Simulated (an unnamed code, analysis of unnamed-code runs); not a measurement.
# V_F (0) in a 48-atom cell of KAuF4 (I4/mcm)

How does the lattice of KAuF4 (I4/mcm) respond to V_F at charge 0, and which states lie at the filling edge? The model is a cell of 48 host atoms with 1 F taken out.

Calculated with the unnamed code; plane-wave PAW DFT, PBEsol; relaxation and single points of a defect supercell.

**1. The starting structure**

The cell holds 47 atoms: 8 K, 8 Au and 31 F. Cell: a = 8.557 Å, b = 8.557 Å, c = 11.333 Å, α = 90.0°, β = 90.0°, γ = 90.0°. It derives from KAuF4 (space group I4/mcm). Nearest the centre at fractional (0.411, 0.250, 0.381): Au9 at 1.93 Å, F32 at 2.71 Å, K8 at 2.71 Å, K3 at 2.71 Å, F21 at 2.75 Å, Au15 at 3.20 Å, F45 at 3.21 Å, F29 at 3.21 Å.

The host's dielectric constants go in as inputs: (2.29, 2.29, 2.43) for the electrons alone, (4.58, 4.58, 4.68) with the ions, computed on the host (DFPT, PBEsol).

The cell's shortest repeat is 8.6 Å.

Spin is on, and the cell's moment is fixed at 1 μB.

**2. Relaxation, PBEsol**

Random displacements of about 0.05 Å break the site symmetry at the start, so that the relaxation can reach a distorted minimum if there is one. Forces are taken at the zone centre alone. The electron count is odd, so at least one spin is unpaired; this run locks the moment at 1 μB.

Input file q0_M1.relax_smeared/input.yaml:

```yaml
crystal:
  lattice:
    - [6.05050018, 6.05050018, 0.0]
    - [-6.05050018, 6.05050018, 0.0]
    - [0.0, 0.0, 11.33345684]
  atoms:
    - { symbol: K, position: [0.0, 0.0, 0.75] }
    - { symbol: K, position: [0.0, 0.5, 0.25] }
    - { symbol: K, position: [0.5, 0.0, 0.25] }
    - { symbol: K, position: [0.5, 0.5, 0.75] }
    - { symbol: K, position: [0.0, 0.0, 0.25] }
    - { symbol: K, position: [0.0, 0.5, 0.75] }
    - { symbol: K, position: [0.5, 0.0, 0.75] }
    - { symbol: K, position: [0.5, 0.5, 0.25] }
    - { symbol: Au, position: [0.25, 0.25, 0.5] }
    - { symbol: Au, position: [0.25, 0.75, 0.0] }
    - { symbol: Au, position: [0.75, 0.25, 0.0] }
    - { symbol: Au, position: [0.75, 0.75, 0.5] }
    - { symbol: Au, position: [0.25, 0.25, 0.0] }
    - { symbol: Au, position: [0.25, 0.75, 0.5] }
    - { symbol: Au, position: [0.75, 0.25, 0.5] }
    - { symbol: Au, position: [0.75, 0.75, 0.0] }
    - { symbol: F, position: [0.08923476, 0.25, 0.61944862] }
    - { symbol: F, position: [0.08923476, 0.75, 0.11944862] }
    - { symbol: F, position: [0.58923476, 0.25, 0.11944862] }
    - { symbol: F, position: [0.58923476, 0.75, 0.61944862] }
    - { symbol: F, position: [0.08923476, 0.25, 0.38055138] }
    - { symbol: F, position: [0.08923476, 0.75, 0.88055138] }
    - { symbol: F, position: [0.58923476, 0.25, 0.88055138] }
    - { symbol: F, position: [0.58923476, 0.75, 0.38055138] }
    - { symbol: F, position: [0.41076524, 0.25, 0.38055138] }
    - { symbol: F, position: [0.41076524, 0.75, 0.88055138] }
    - { symbol: F, position: [0.91076524, 0.25, 0.88055138] }
    - { symbol: F, position: [0.91076524, 0.75, 0.38055138] }
    - { symbol: F, position: [0.25, 0.41076524, 0.88055138] }
    - { symbol: F, position: [0.25, 0.91076524, 0.38055138] }
    - { symbol: F, position: [0.75, 0.41076524, 0.38055138] }
    - { symbol: F, position: [0.75, 0.91076524, 0.88055138] }
    - { symbol: F, position: [0.41076524, 0.25, 0.61944862] }
    - { symbol: F, position: [0.41076524, 0.75, 0.11944862] }
    - { symbol: F, position: [0.91076524, 0.25, 0.11944862] }
    - { symbol: F, position: [0.91076524, 0.75, 0.61944862] }
    - { symbol: F, position: [0.25, 0.41076524, 0.11944862] }
    - { symbol: F, position: [0.25, 0.91076524, 0.61944862] }
    - { symbol: F, position: [0.75, 0.41076524, 0.61944862] }
    - { symbol: F, position: [0.75, 0.91076524, 0.11944862] }
    - { symbol: F, position: [0.25, 0.08923476, 0.11944862] }
    - { symbol: F, position: [0.25, 0.58923476, 0.61944862] }
    - { symbol: F, position: [0.75, 0.08923476, 0.61944862] }
    - { symbol: F, position: [0.75, 0.58923476, 0.11944862] }
    - { symbol: F, position: [0.25, 0.08923476, 0.88055138] }
    - { symbol: F, position: [0.25, 0.58923476, 0.38055138] }
    - { symbol: F, position: [0.75, 0.08923476, 0.38055138] }
    - { symbol: F, position: [0.75, 0.58923476, 0.88055138] }
  supercell: [1, 1, 1]
  defects: [{ vacancy: 24 }]
basis:
  ecutwfc: 420
  xc_grid: 2
hamiltonian:
  xc: pbesol
kpoints:
  mp_grid: { grid: [1, 1, 1] }
magnetization:
  spin_polarized: true
  initial_magnetization: 1
  spin_locking: { lock_magnetization: hard }
scf:
  occupations: { method: fermi_dirac, width: 0.01 }
  max_iter: 60
output:
  forces: true
  charged_corrections: { epsilon: [2.29, 2.29, 2.43], static_epsilon: [4.58, 4.58, 4.68] }
relax:
  f_tol: 0.01
  max_steps: 80
  random_displacement: { amplitude: 0.05, seed: 7 }
checkpoint:
  write: "../q0_M1.relax_smeared.run"
  compress: false
  write_wavefunctions: true
  write_every: 100000
```

Run with:

```sh
dft run input.yaml --threads 4 --pin off --max-ram 7536MiB --backend cpu --events-out ev --progress --plain --runs-dir out
```

Numbers of over 12 decimals in the logs are rounded to 6 here.

Output:

```text
[... repeated set-up lines and file paths are left out, and long positions are rounded to six places ...]
Engine: dft, x86_64-unknown-linux-gnu
Pseudopotentials: kind: paw
Pseudopotential: K, paw, valence charge 9, recommended cutoff 420 eV (normal), K.paw
Pseudopotential: Au, paw, valence charge 19, recommended cutoff 420 eV (normal), Au.paw
Pseudopotential: F, paw, valence charge 7, recommended cutoff 420 eV (normal), F.paw
Functional definition: PBEsol
  exchange = pbesol_x
  correlation = pbesol_c
Crystal: 47 atoms, lattice volume = 829.803 Å³
Basis set: ecut = 420 eV, 16165 PW (Γ), exchange–correlation on 120×120×160 points (8 copies of the dense FFT grid, shifted against one another)
Bands: 268, of which v1, the nominal top of the filled ones, is band 221 counted from 1 (220 counted from 0)
Symmetry: 1 space group operations
k-points: 1
Non-local potential: K, projectors of the file, l = 0: 3, l = 1: 2, l = 2: 2
Non-local potential: Au, projectors of the file, l = 0: 3, l = 1: 2, l = 2: 2, l = 3: 1
Non-local potential: F, projectors of the file, l = 0: 2, l = 1: 2, l = 2: 1
PAW form: soft (Blöchl's): semilocal exchange-correlation on the pseudo side does not see the compensation charge
PAW frozen core: K, regenerated for the run's functional, and the local potential with it (the file was generated under x = pbe(κ = 0.804, μ = 0.219515), c = pbe(β = 0.066725))
PAW frozen core: Au, regenerated for the run's functional, and the local potential with it (the file was generated under x = pbe(κ = 0.804, μ = 0.219515), c = pbe(β = 0.066725))
PAW frozen core: F, regenerated for the run's functional, and the local potential with it (the file was generated under x = pbe(κ = 0.804, μ = 0.219515), c = pbe(β = 0.066725))
PAW one-centre angular grid: K, 110 points (default); XC on 64 Gauss nodes
PAW one-centre angular grid: Au, 590 points (default); XC on 64 Gauss nodes
PAW one-centre angular grid: F, 110 points (default); XC on 64 Gauss nodes
Initial density: superposition of atomic densities (chi_scale 0.1, normalization cell, long waves kept (reshape's long-wave potential 0.29 eV rms))
Starting moments: Σ|m| = 1 μB on 47 of 47 sites
Initial wavefunctions: pseudopotential atomic-orbital guess
Functional: x = pbesol(κ = 0.804, μ = 0.123457), c = pbesol(β = 0.046)
SCF iter   1: F=—  HF=-141028.862786 eV  |F-HF|=—  |Δ(HF+E_count)|=         —  Δρ=6.01e-2 (↑5.94e-2 ↓6.01e-2)  dr2=1.03e2  dr2_m=2.00e-1  M=1.000 μB ∫|m|=1.084 μB  β_m=0.30  ethr=3.10e-3  ⟨swp⟩=8.0  Hψ=2322  notcnv=0  defer=38
preconditioner: auto → Resta (q_TF=auto, 2.455 Å⁻¹)  ε∞=4.4  [insulator: Δε(μ)=0.059 eV  Ē_g=13.231 eV  σ=0.010 eV  W_gap=0.90  n_scr=220 (ndim 8)  ℏωp=24.5 eV  f_vac=0.147  D(μ)=9.31/eV (n_scr^D=36)  ε∞_Penn≈4.4]
spin=Collinear: Resta preconditioning applied to the charge; magnetization (m = ρ↑ − ρ↓) channel mixes plain (no charge-response kernel on spin).
SCF iter   2: F=—  HF=-141006.877897 eV  |F-HF|=—  |Δ(HF+E_count)|=    2.20e1  Δρ=3.25e-2 (↑3.00e-2 ↓3.25e-2)  dr2=2.99e1  dr2_m=3.77e-1  M=1.000 μB ∫|m|=1.093 μB  β_m=0.41  ethr=3.10e-3  ⟨swp⟩=3.0  Hψ=1004  notcnv=0  defer=78
SCF iter   3: F=—  HF=-140997.353402 eV  |F-HF|=—  |Δ(HF+E_count)|=    9.52e0  Δρ=1.40e-2 (↑1.39e-2 ↓1.40e-2)  dr2=8.22e0  dr2_m=7.41e-2  M=1.000 μB ∫|m|=1.070 μB  β_m=0.54  ethr=3.10e-3  ⟨swp⟩=2.5  Hψ=941  notcnv=0  defer=78
SCF iter   4: F=—  HF=-140994.032944 eV  |F-HF|=—  |Δ(HF+E_count)|=    3.32e0  Δρ=6.26e-3 (↑5.31e-3 ↓6.26e-3)  dr2=1.44e0  dr2_m=7.51e-3  M=1.000 μB ∫|m|=1.074 μB  β_m=0.56  ethr=1.86e-3  ⟨swp⟩=2.5  Hψ=938  notcnv=0  defer=79
SCF iter   5: F=—  HF=-140993.603837 eV  |F-HF|=—  |Δ(HF+E_count)|=   4.29e-1  Δρ=3.14e-3 (↑2.86e-3 ↓3.14e-3)  dr2=3.65e-1  dr2_m=1.93e-3  M=1.000 μB ∫|m|=1.071 μB  β_m=0.72  ethr=3.26e-4  ⟨swp⟩=2.5  Hψ=871  notcnv=0  defer=80
SCF iter   6: F=—  HF=-140993.541418 eV  |F-HF|=—  |Δ(HF+E_count)|=   6.24e-2  Δρ=1.27e-3 (↑1.15e-3 ↓1.27e-3)  dr2=4.67e-2  dr2_m=3.91e-4  M=1.000 μB ∫|m|=1.071 μB  β_m=0.68  ethr=8.28e-5  ⟨swp⟩=2.0  Hψ=855  notcnv=0  defer=80
SCF iter   7: F=—  HF=-140993.543864 eV  |F-HF|=—  |Δ(HF+E_count)|=   2.45e-3  Δρ=4.40e-4 (↑4.02e-4 ↓4.40e-4)  dr2=5.86e-3  dr2_m=6.75e-5  M=1.000 μB ∫|m|=1.069 μB  β_m=0.81  ethr=1.06e-5  ⟨swp⟩=2.5  Hψ=936  notcnv=0  defer=80
SCF iter   8: F=—  HF=-140993.549050 eV  |F-HF|=—  |Δ(HF+E_count)|=   5.19e-3  Δρ=2.56e-4 (↑2.42e-4 ↓2.56e-4)  dr2=1.91e-3  dr2_m=1.09e-5  M=1.000 μB ∫|m|=1.068 μB  β_m=0.74  ethr=1.33e-6  ⟨swp⟩=2.0  Hψ=794  notcnv=0  defer=80
SCF iter   9: F=—  HF=-140993.548668 eV  |F-HF|=—  |Δ(HF+E_count)|=   3.82e-4  Δρ=1.08e-4 (↑1.01e-4 ↓1.08e-4)  dr2=4.54e-4  dr2_m=3.49e-6  M=1.000 μB ∫|m|=1.067 μB  β_m=0.75  ethr=4.33e-7  ⟨swp⟩=2.0  Hψ=820  notcnv=0  defer=80
SCF iter  10: F=—  HF=-140993.548815 eV  |F-HF|=—  |Δ(HF+E_count)|=   1.47e-4  Δρ=5.61e-5 (↑5.35e-5 ↓5.61e-5)  dr2=1.16e-4  dr2_m=9.07e-7  M=1.000 μB ∫|m|=1.067 μB  β_m=0.75  ethr=1.03e-7  ⟨swp⟩=2.0  Hψ=811  notcnv=0  defer=80
SCF iter  11: F=—  HF=-140993.548828 eV  |F-HF|=—  |Δ(HF+E_count)|=   1.34e-5  Δρ=2.41e-5 (↑2.41e-5 ↓2.39e-5)  dr2=2.84e-5  dr2_m=3.00e-8  M=1.000 μB ∫|m|=1.067 μB  β_m=0.78  ethr=2.64e-8  ⟨swp⟩=2.0  Hψ=811  notcnv=0  defer=80
SCF iter  12: F=—  HF=-140993.548832 eV  |F-HF|=—  |Δ(HF+E_count)|=   3.39e-6  Δρ=1.62e-5 (↑1.60e-5 ↓1.62e-5)  dr2=7.76e-6  dr2_m=6.75e-9  M=1.000 μB ∫|m|=1.067 μB  β_m=0.71  ethr=6.45e-9  ⟨swp⟩=2.0  Hψ=894  notcnv=0  defer=80
SCF iter  13: F=-140993.548832 eV  HF=-140993.548831 eV  |F-HF|=5.30e-7  |Δ(HF+E_count)|=   4.10e-7  Δρ=5.79e-6 (↑5.79e-6 ↓5.70e-6)  dr2=1.13e-6  dr2_m=3.45e-9  M=1.000 μB ∫|m|=1.067 μB  ethr=5.67e-10  ⟨swp⟩=3.0  Hψ=1420  notcnv=0
SCF 1 converged in 13 iterations: F = -140993.548832 eV  dr2 = 1.13e-6
  greatest PAW one-centre occupation: 1.001 electrons in one spin orbital (limit 2), on the Au atom at site 9 (counted from 0), in its partial waves of l = 0
relax step   1: F+E_penalty+E_count = -140993.54883186 eV  Δ(F+E_penalty+E_count) = +0.000e0 eV  max|allowed force component| = 2.848e0 eV/Å  Δτ_max = 0.0000 Å  (13 SCF iters, dr2 threshold 2.50e-6 eV, accepted)
[... the SCF cycles and remarks between the steps are left out from here to the last step ...]
relax step   2: F+E_penalty+E_count = -140994.39279605 eV  Δ(F+E_penalty+E_count) = -8.440e-1 eV  max|allowed force component| = 7.642e-1 eV/Å  Δτ_max = 0.1868 Å  (8 SCF iters, dr2 threshold 1.00e-4 eV, accepted)
relax step   3: F+E_penalty+E_count = -140994.48002042 eV  Δ(F+E_penalty+E_count) = -8.722e-2 eV  max|allowed force component| = 1.408e-1 eV/Å  Δτ_max = 0.1261 Å  (7 SCF iters, dr2 threshold 3.65e-5 eV, accepted)
relax step   4: F+E_penalty+E_count = -140994.49106063 eV  Δ(F+E_penalty+E_count) = -1.104e-2 eV  max|allowed force component| = 4.324e-2 eV/Å  Δτ_max = 0.0631 Å  (8 SCF iters, dr2 threshold 1.24e-6 eV, accepted)
relax step   5: F+E_penalty+E_count = -140994.49446472 eV  Δ(F+E_penalty+E_count) = -3.404e-3 eV  max|allowed force component| = 1.072e-2 eV/Å  Δτ_max = 0.0313 Å  (8 SCF iters, dr2 threshold 1.17e-7 eV, accepted)
relax step   6: F+E_penalty+E_count = -140994.49432259 eV  Δ(F+E_penalty+E_count) = +1.421e-4 eV  max|allowed force component| = 2.551e-2 eV/Å  Δτ_max = 0.0153 Å  (8 SCF iters, rejected (line search))
relax step   7: F+E_penalty+E_count = -140994.49446478 eV  Δ(F+E_penalty+E_count) = -5.329e-8 eV  max|allowed force component| = 1.072e-2 eV/Å  Δτ_max = 0.0000 Å  (8 SCF iters, accepted)
relax step   8: F+E_penalty+E_count = -140994.49432838 eV  Δ(F+E_penalty+E_count) = +1.364e-4 eV  max|allowed force component| = 2.533e-2 eV/Å  Δτ_max = 0.0152 Å  (8 SCF iters, rejected (line search))
relax step   9: F+E_penalty+E_count = -140994.49469361 eV  Δ(F+E_penalty+E_count) = -2.288e-4 eV  max|allowed force component| = 6.912e-3 eV/Å  Δτ_max = 0.0074 Å  (8 SCF iters, accepted)
SCF iter   1: F=—  HF=-140994.497024 eV  |F-HF|=—  |Δ(HF+E_count)|=         —  Δρ=8.79e-4 (↑8.79e-4 ↓8.66e-4)  dr2=5.47e-3  dr2_m=3.29e-5  M=1.000 μB ∫|m|=1.064 μB  β_m=0.30  ethr=1.71e-5  ⟨swp⟩=5.0  Hψ=1384  notcnv=0  defer=79
SCF iter   2: F=—  HF=-140994.496198 eV  |F-HF|=—  |Δ(HF+E_count)|=   8.26e-4  Δρ=5.88e-4 (↑5.88e-4 ↓5.80e-4)  dr2=2.34e-3  dr2_m=1.67e-5  M=1.000 μB ∫|m|=1.064 μB  β_m=0.58  ethr=1.24e-6  ⟨swp⟩=2.0  Hψ=635  notcnv=0  defer=80
SCF iter   3: F=—  HF=-140994.495684 eV  |F-HF|=—  |Δ(HF+E_count)|=   5.14e-4  Δρ=6.62e-5 (↑6.44e-5 ↓6.62e-5)  dr2=4.56e-5  dr2_m=3.13e-7  M=1.000 μB ∫|m|=1.064 μB  β_m=0.62  ethr=5.30e-7  ⟨swp⟩=2.0  Hψ=830  notcnv=0  defer=80
SCF iter   4: F=—  HF=-140994.494878 eV  |F-HF|=—  |Δ(HF+E_count)|=   8.07e-4  Δρ=2.96e-5 (↑2.86e-5 ↓2.96e-5)  dr2=1.24e-5  dr2_m=5.40e-8  M=1.000 μB ∫|m|=1.064 μB  β_m=0.64  ethr=1.03e-8  ⟨swp⟩=2.0  Hψ=817  notcnv=0  defer=80
SCF iter   5: F=—  HF=-140994.494878 eV  |F-HF|=—  |Δ(HF+E_count)|=   3.33e-8  Δρ=1.07e-5 (↑1.03e-5 ↓1.07e-5)  dr2=1.83e-6  dr2_m=7.34e-9  M=1.000 μB ∫|m|=1.064 μB  β_m=0.70  ethr=2.82e-9  ⟨swp⟩=2.0  Hψ=776  notcnv=0  defer=80
SCF iter   6: F=—  HF=-140994.494878 eV  |F-HF|=—  |Δ(HF+E_count)|=   2.92e-7  Δρ=3.62e-6 (↑3.57e-6 ↓3.62e-6)  dr2=3.54e-7  dr2_m=3.14e-10  M=1.000 μB ∫|m|=1.064 μB  β_m=0.67  ethr=4.15e-10  ⟨swp⟩=2.0  Hψ=817  notcnv=0  defer=80
SCF iter   7: F=-140994.494878 eV  HF=-140994.494878 eV  |F-HF|=3.29e-8  |Δ(HF+E_count)|=   5.84e-8  Δρ=8.54e-7 (↑8.38e-7 ↓8.54e-7)  dr2=3.57e-8  dr2_m=8.24e-11  M=1.000 μB ∫|m|=1.064 μB  ethr=2.27e-11  ⟨swp⟩=3.0  Hψ=1426  notcnv=0
SCF 10 converged in 7 iterations: F = -140994.494878 eV  dr2 = 3.57e-8
relax step  10: F+E_penalty+E_count = -140994.49487798 eV  Δ(F+E_penalty+E_count) = -1.844e-4 eV  max|allowed force component| = 8.515e-3 eV/Å  Δτ_max = 0.0180 Å  (7 SCF iters, accepted)
NSCF: frozen V_eff on 1 k-points
the band table was solved once a step of the walk had ended and its energy, with any forces and stress, was formed, with the checks that follow a solve (2008 applications of the Hamiltonian). They found nothing against the state; [...]
SCF converged after 7 iterations
Stability checked in part: among states of this total moment the steps that led to this state did not find it unstable. No probe was made; neither looks for a lower state of another moment (fixed_total_moment; see scf.lower_state_search)
Magnetization: 1.0000 μB (221.0000 up, 220.0000 down)
Absolute magnetization: 1.0594 μB (∫|ρ↑−ρ↓|, with the PAW one-centre terms)
Spin contamination: 0.0016 ħ² per cell (⟨S²⟩ above its minimum at these occupations)
Per-site moments (μB) at R_I (Å): [(0.000709516, 1.069266), (0.000144841, 1.086748), (0.000304429, 1.090386), [... 44 left out ...]
Free energy (F): -140994.494878 eV
Harris-Foulkes:  -140994.494878 eV  (|F-HF|=3.29e-8)
Internal energy: -140994.494878 eV  (E = F + TS)
E sigma→0 (E₀):  -140994.494878 eV
Fermi energy:    3.835832 (↑ 4.173003, ↓ 3.621242) eV
--- Per-component energies (eV) ---
  E_band       = -6131.658083
  E_kinetic    = 13192.507053
  E_local      = -51678.656402  (includes V_loc(G=0)·N_el)
  E_nonlocal   = 3017.739003
  E_hartree    = 20548.498119
  E_xc         = -5289.568911
  E_vxc        = -6610.789210  (∫ρ·V_xc dr)
  E_paw        = -88600.967428  (= ΣΔE_a)
  E_vpaw       = -5149.522291  (= ΣTr[D̂ρ^β])
  E_aug_tail   = 0.070836  (compensation charges beyond the density's cutoff)
  E_ewald      = -32188.771783
  E_core_change = 4.654636  (= ΣΔE_core)
  E_smearing   = -0.000000  (= −TS)
  E_closure    = -0.000000  (closes the sum)
  Σ components = -140994.494878   (vs F -140994.494878, Δ=0.00e0)
--- Forces (eV/Å), atoms counted from 1 ---
  atom   1  K      0.00085211    -0.00127320     0.00235248
  atom   2  K      0.00030182    -0.00010500     0.00008855
  atom   3  K     -0.00101452     0.00093023     0.00072688
  [... 4 atoms left out ...]
  atom   8  K      0.00119674    -0.00102873     0.00075364
  atom   9  Au    -0.00576210    -0.00317098    -0.00083458
  [... 5 atoms left out ...]
  atom  15  Au     0.00851499     0.00750078     0.00093435
  [... 5 atoms left out ...]
  atom  21  F      0.00098625    -0.00023292    -0.00117407
  [... 7 atoms left out ...]
  atom  29  F      0.00073862    -0.00003816     0.00027834
  atom  30  F     -0.00115431    -0.00178551     0.00001536
  [... 1 atom left out ...]
  atom  32  F      0.00163327     0.00029493     0.00376590
  [... 12 atoms left out ...]
  atom  45  F     -0.00042486     0.00138279     0.00076107
  atom  46  F     -0.00236201    -0.00105800     0.00023632
  [... 1 atom left out ...]
  max |Σ_I F_I| component: 1.19e-4 eV/Å
--- Band table (eV) ---
  k-point 0 ↑: bands = ["-102.3581", "-102.3578", "-102.3535", "-102.3353", [... 260 left out ...] "13.4425", "13.4839", "13.5426", "13.6416"]
  k-point 0 ↓: bands = ["-102.3580", "-102.3578", "-102.3535", "-102.3353", [... 260 left out ...] "13.4624", "13.4853", "13.5451", "13.6454"]
--- Relaxed structure (10 steps of the walk, 8 accepted, 0 SCFs on fresh bases) ---
  F+E_penalty+E_count = -140994.49487798 eV   max|allowed force component| = 8.515e-3 eV/Å
  atoms:
    - { symbol: K, position: [-0.000816, 0.001476, 0.749597] }
    - { symbol: K, position: [0.001564, 0.497942, 0.253812] }
    - { symbol: K, position: [0.506922, -0.011770, 0.242261] }
    [... 4 atoms left out ...]
    - { symbol: K, position: [0.506883, 0.509972, 0.242281] }
    - { symbol: Au, position: [0.242054, 0.249047, 0.499645] }
    [... 5 atoms left out ...]
    - { symbol: Au, position: [0.745691, 0.249082, 0.500714] }
    [... 5 atoms left out ...]
    - { symbol: F, position: [0.078569, 0.249081, 0.377723] }
    [... 7 atoms left out ...]
    - { symbol: F, position: [0.262346, 0.910452, 0.377548] }
    - { symbol: F, position: [0.738790, 0.409735, 0.380870] }
    [... 1 atom left out ...]
    - { symbol: F, position: [0.419602, 0.249115, 0.609815] }
    [... 12 atoms left out ...]
    - { symbol: F, position: [0.262318, 0.587651, 0.377613] }
    - { symbol: F, position: [0.738840, 0.088454, 0.380845] }
    [... 1 atom left out ...]
```

Run time: 27 s. Hardware: 4 threads of AMD EPYC 9R45, shared host; peak memory 1.6 GiB; 1.7 min of CPU time.

Relaxation path:

```csv
step,energy less that of the first step (eV),largest force component (eV/Å)
1,0.0000,2.8480
2,-0.8440,0.7642
3,-0.9312,0.1408
4,-0.9422,0.0432
5,-0.9456,0.0107
6,-0.9455,0.0255
7,-0.9456,0.0107
8,-0.9455,0.0253
9,-0.9459,0.0069
10,-0.9460,0.0085
```

Relaxation steps 6, 8 were tried and not accepted.

The atoms that moved most (Å, from the sites as typed, ahead of the random displacement, the mean shift of all atoms taken out):

| atom | dx | dy | dz | length |
| --- | --- | --- | --- | --- |
| F17 | -0.128 | -0.128 | 0.105 | 0.210 |
| K3 | 0.110 | -0.022 | -0.084 | 0.140 |
| K8 | -0.022 | 0.110 | -0.084 | 0.140 |
| F32 | 0.055 | 0.056 | -0.105 | 0.132 |
| F33 | 0.046 | 0.046 | -0.095 | 0.115 |
| F29 | 0.073 | 0.080 | -0.030 | 0.113 |
| F45 | 0.081 | 0.073 | -0.030 | 0.113 |
| F25 | -0.049 | -0.048 | -0.085 | 0.109 |

The largest force component ends at 0.0085 eV/Å, within the tolerance of 0.01 eV/Å. The energy fell by 0.95 eV, counted from the randomly displaced start.

Neighbours of the ideal centre at the end:

```
atom  distance (Å)
 Au9         1.976
 F32         2.599
  K8         2.843
 F21         2.843
  K3         2.855
 F30         3.122
 F46         3.129
 F45         3.156
 F29         3.171
Au15         3.173
```

(Part 1 of 2 ends here.)

[Logs are printed without paths, hosts, clocks, repeated set-up lines and the standing remarks that a program may print on its own settings, such as how far it seeks lower states.]

[Hosts, paths, dates, database ids (printed as entryN), source tags and the programs' standing remarks are cut or masked in the printed files.]

[A defect's name tells the site on which it was built; relaxed atoms can leave that site.]

[For some hosts the program warned that the k-mesh of the response run may be too coarse for force constants and the static dielectric constant; such warnings are not shown here.]
